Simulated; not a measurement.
# Cost against accuracy in the optics of La3InP (model structure), part 2 of 2

Aim: to see which settings the spectrum of La3InP (model structure) depends on, and what each costs. The cell was made here by substitution or stacking, whether or not such a phase is known. It was built so: All N replaced by P and Sc replaced by La in the Pm-3m structure of Sc3InN.

DFT, PBE, plane-wave PAW, default files, scalar-relativistic, independent-particle optical response without local fields.

So far. Step 6 (Denser mesh, 8×8×8): The conductivity's main peak above 1 eV stays at 19.5 eV, the Drude plasma energy along the first axis stays at 2.69 eV and the centre of weight of the strongest loss peak stays at 24.4 eV, at 1.5 times the base run's time.

## Step 7: One more variant

In this try the input is made faulty on purpose, to show what that does.

File input.yaml:

```yaml
crystal:
  lattice:
    - [5.6023883336, 0.0, 0.0]
    - [0.0, 5.6023883336, 0.0]
    - [0.0, 0.0, 5.6023883336]
  atoms:
    - { symbol: La, position: [0.5, 0.0, 0.5] }
    - { symbol: La, position: [0.0, 0.5, 0.5] }
    - { symbol: La, position: [0.5, 0.5, 0.0] }
    - { symbol: In, position: [0.0, 0.0, 0.0] }
    - { symbol: P, position: [0.5, 0.5, 0.5] }
kpoints:
  mp_grid: { grid: [5, 5, 5] }
scf:
  occupations: { method: fermi_dirac, width: 0.1 }
  max_iter: 60
hamiltonian:
  xc: pbe
  pseudopotentials: { kind: paw }
output:
  optics:
    e_range: [0, 40]
    de: 0.05
    sigma: 0.2
    drude_damping: 0.2
    nscf_kmesh: { grid: [6, 6, 6] }
    bands: auto
    scheme: tetrahedron
```

Run with:

```sh
> dft run input.yaml --threads 2 --pin off --max-ram 5120MiB --backend cpu --events-out ev --progress --plain --runs-dir out
```

Numbers of over 12 decimals in the logs are rounded to 6 here.

The program printed:

```text
Error: YAML parse error: error: line 28 column 5: unknown variant `tetrahedron`, expected one of fermi_dirac, gaussian, methfessel_paxton
  --> <input>:28:5
   |
26 |     nscf_kmesh: { grid: [6, 6, 6] }
27 |     bands: auto
28 |     scheme: tetrahedron
   |     ^ unknown variant `tetrahedron`, expected one of fermi_dirac, gaussian, methfessel_paxton
```

Elapsed: 0.01 s, on 2 threads of Arm Neoverse V2, shared host; peak memory 0.1 GiB.

The run ended with an error.

The program's message: “Error: YAML parse error: error: line 28 column 5: unknown variant `tetrahedron`, expected one of fermi_dirac, gaussian, methfessel_paxton”

The change that led to it: output.optics.scheme = "tetrahedron".

The base run's input doesn't have this fault.

## Step 8: Sum at the mesh points, 6×6×6

How good is the plain sum over mesh points?

Edit input.yaml of step 7 so:

```diff
@@ -15,3 +15,2 @@
   occupations: { method: fermi_dirac, width: 0.1 }
-  max_iter: 60
 hamiltonian:
@@ -26,3 +25,3 @@
     nscf_kmesh: { grid: [6, 6, 6] }
+    kdotp_interpolation: "off"
     bands: auto
-    scheme: tetrahedron
```

The program printed:

```text
[...]
Crystal: 5 atoms, lattice volume = 175.841 Å³
Basis set: ecut = 420 eV, 3407 PW (Γ)
Bands: 31, of which v1, the nominal top of the filled ones, is band 26 counted from 1 (25 counted from 0)
[...]
k-points: 10 of 125
[...]
SCF 1 converged in 10 iterations: F = -25107.449236 eV  dr2 = 4.67e-12
[...]
SCF converged after 10 iterations
Free energy (F): -25107.449236 eV
[...]
Fermi energy:    8.778193 eV
[...]
(head of the table of spectra)
# intraband_term = drude
# n_periodic_directions = 3
[...]
# eps1_interband_at_0_completed(xx yy zz) = 55.801526 55.801526 55.801526
# k_sum = mesh_points (output.optics.kdotp_interpolation: off)
# f_sum_interband_n_eff(xx yy zz) = 44.434077 44.434077 44.434077
# f_sum_interband_n_eff_momentum_only(xx yy zz) = 40.302232 40.302232 40.302232
# fermi_ev = 8.796243
# fermi_mp_grid = 6 6 6
# fermi_mp_shift = 0 0 0
# occupation_method = fermi_dirac
# smearing_width_ev = 1e-1
# intraband_participation_number = 122.236286 of 216 mesh points
# intraband_mesh_spread = 1.000000
# drude_damping_ev = 2e-1
[...]
# drude_plasma_energy_ev(xx yy zz) = 2.362507 2.362507 2.362507
# intraband_mesh_error_estimate(xx yy zz lowest highest) = -0.206658 -0.206658 -0.206658 -0.206658 -0.206658
# f_sum_intraband_n_eff(xx yy zz) = 0.711789 0.711789 0.711789
# f_sum_n_eff(xx yy zz) = 45.168858 45.168858 45.168858 of n_electrons = 51.000000
```

The job ended after 42 s (2 threads; peak memory 0.85 GiB; 82 s of CPU time).

This step gave:

* centre of weight of the strongest loss peak in the window: 24.35 eV
* Drude plasma energy, first axis: 2.363 eV
* electrons in the f-sum: 45.17

The sum runs over mesh points 0.19 Å⁻¹ apart with no interpolation, so peaks are partly noise of the mesh, and the Drude plasma energy, a sum over the Fermi surface, isn't converged.

The runs together. Table of Im ε by photon energy; read off at these points:

```csv
photon energy (eV),base run,"sum at the mesh points, 6×6×6"
1.0,35.5,34.2
1.2,33.5,35.6
2.0,12.9,13.1
3.0,11.4,11.5
3.2,13.0,12.5
4.0,6.94,6.83
5.0,4.61,4.39
6.0,2.45,2.45
7.0,3.08,3.06
8.0,1.84,1.51
9.0,1.16,1.39
10.0,1.01,0.767
11.0,0.533,0.504
12.0,0.612,0.561
13.0,0.296,0.261
14.0,0.344,0.294
15.0,0.439,0.487
16.0,0.167,0.177
17.0,1.56,1.47
18.0,1.85,1.83
19.0,2.02,2.01
20.0,0.993,0.999
21.0,1.25,1.24
22.0,0.985,0.963
23.0,0.530,0.495
24.0,0.447,0.467
25.0,0.368,0.388
26.0,0.292,0.268
27.0,0.204,-
```

The Drude plasma energy along the first axis goes from 2.69 to 2.36 eV and the centre of weight of the strongest loss peak goes from 24.4 to 24.3 eV, in 30 % of the base run's time.

## Step 9: Cost and result

Missteps, static runs and runs along another axis are left out of this table.

Times are for 2 threads of Arm Neoverse V2, shared host. The runs compared:

```
no.                                              run  Drude plasma energy, first axis (eV)  centre of weight of the strongest loss peak in the window (eV)     time  memory (GiB)
  1                                         spectrum                                 2.692                                                           24.45  2.3 min           2.0
  2                               denser mesh, 8×8×8                                 2.693                                                           24.44  3.5 min           2.3
  3  sum at the mesh points, 6×6×6 (k not converged)                                 2.363                                                           24.35     42 s          0.85
```

## Step 10: What came out

- main peak of the optical conductivity above 1 eV, first axis: 19.5 eV
- Drude plasma energy, first axis: 2.69 eV
- centre of weight of the strongest loss peak in the window, first axis: 24.4 eV

**Reading.** The Drude plasma energy along the first axis, missteps apart, moves most in “sum at the mesh points, 6×6×6” (-12 %). It changes by under 1 % in “denser mesh, 8×8×8”. Along x the bare Drude plasma energy is 2.7 eV; Re ε first rises through zero at 0.40 eV, far lower, because interband transitions screen the carriers. Im ε is 36 there, so the loss peak at that energy is weak. Across the runs of step 9 the Drude plasma energy, first axis runs from 2.36 eV (sum at the mesh points, 6×6×6 (k not converged)) to 2.69 eV (denser mesh, 8×8×8), while the wall time spans a factor of 5.1. In the base run ε includes the program's bounded estimate of what the bands above those summed add. The carriers' damping of 0.2 eV is typed, not computed; at 0.8 eV the carriers give 9 % of Im ε along the first axis; the rest comes from the sum over bands, which at low energy also holds close bands and the noise of the mesh. Spin-orbit coupling is left out of the base run although heavy atoms are present. The cell grew by 21 % in the relaxation, which can come from the guessed start or, where layers or molecules are weakly bound, from the missing dispersion term; a larger cell lowers ε. The Fermi-Dirac width of 0.1 eV acts as an electron temperature of 1200 K in the carriers' term. Besides steps told in other documents, this task had 1 step that ran out of time; those not told in a step above aren't shown.

[Logs are printed without paths, hosts, clocks, repeated set-up lines and the standing remarks that a program may print on its own settings, such as how far it seeks lower states.]

[Hosts, paths, dates, database ids (printed as entryN), source tags and the programs' standing remarks are cut or masked in the printed files.]
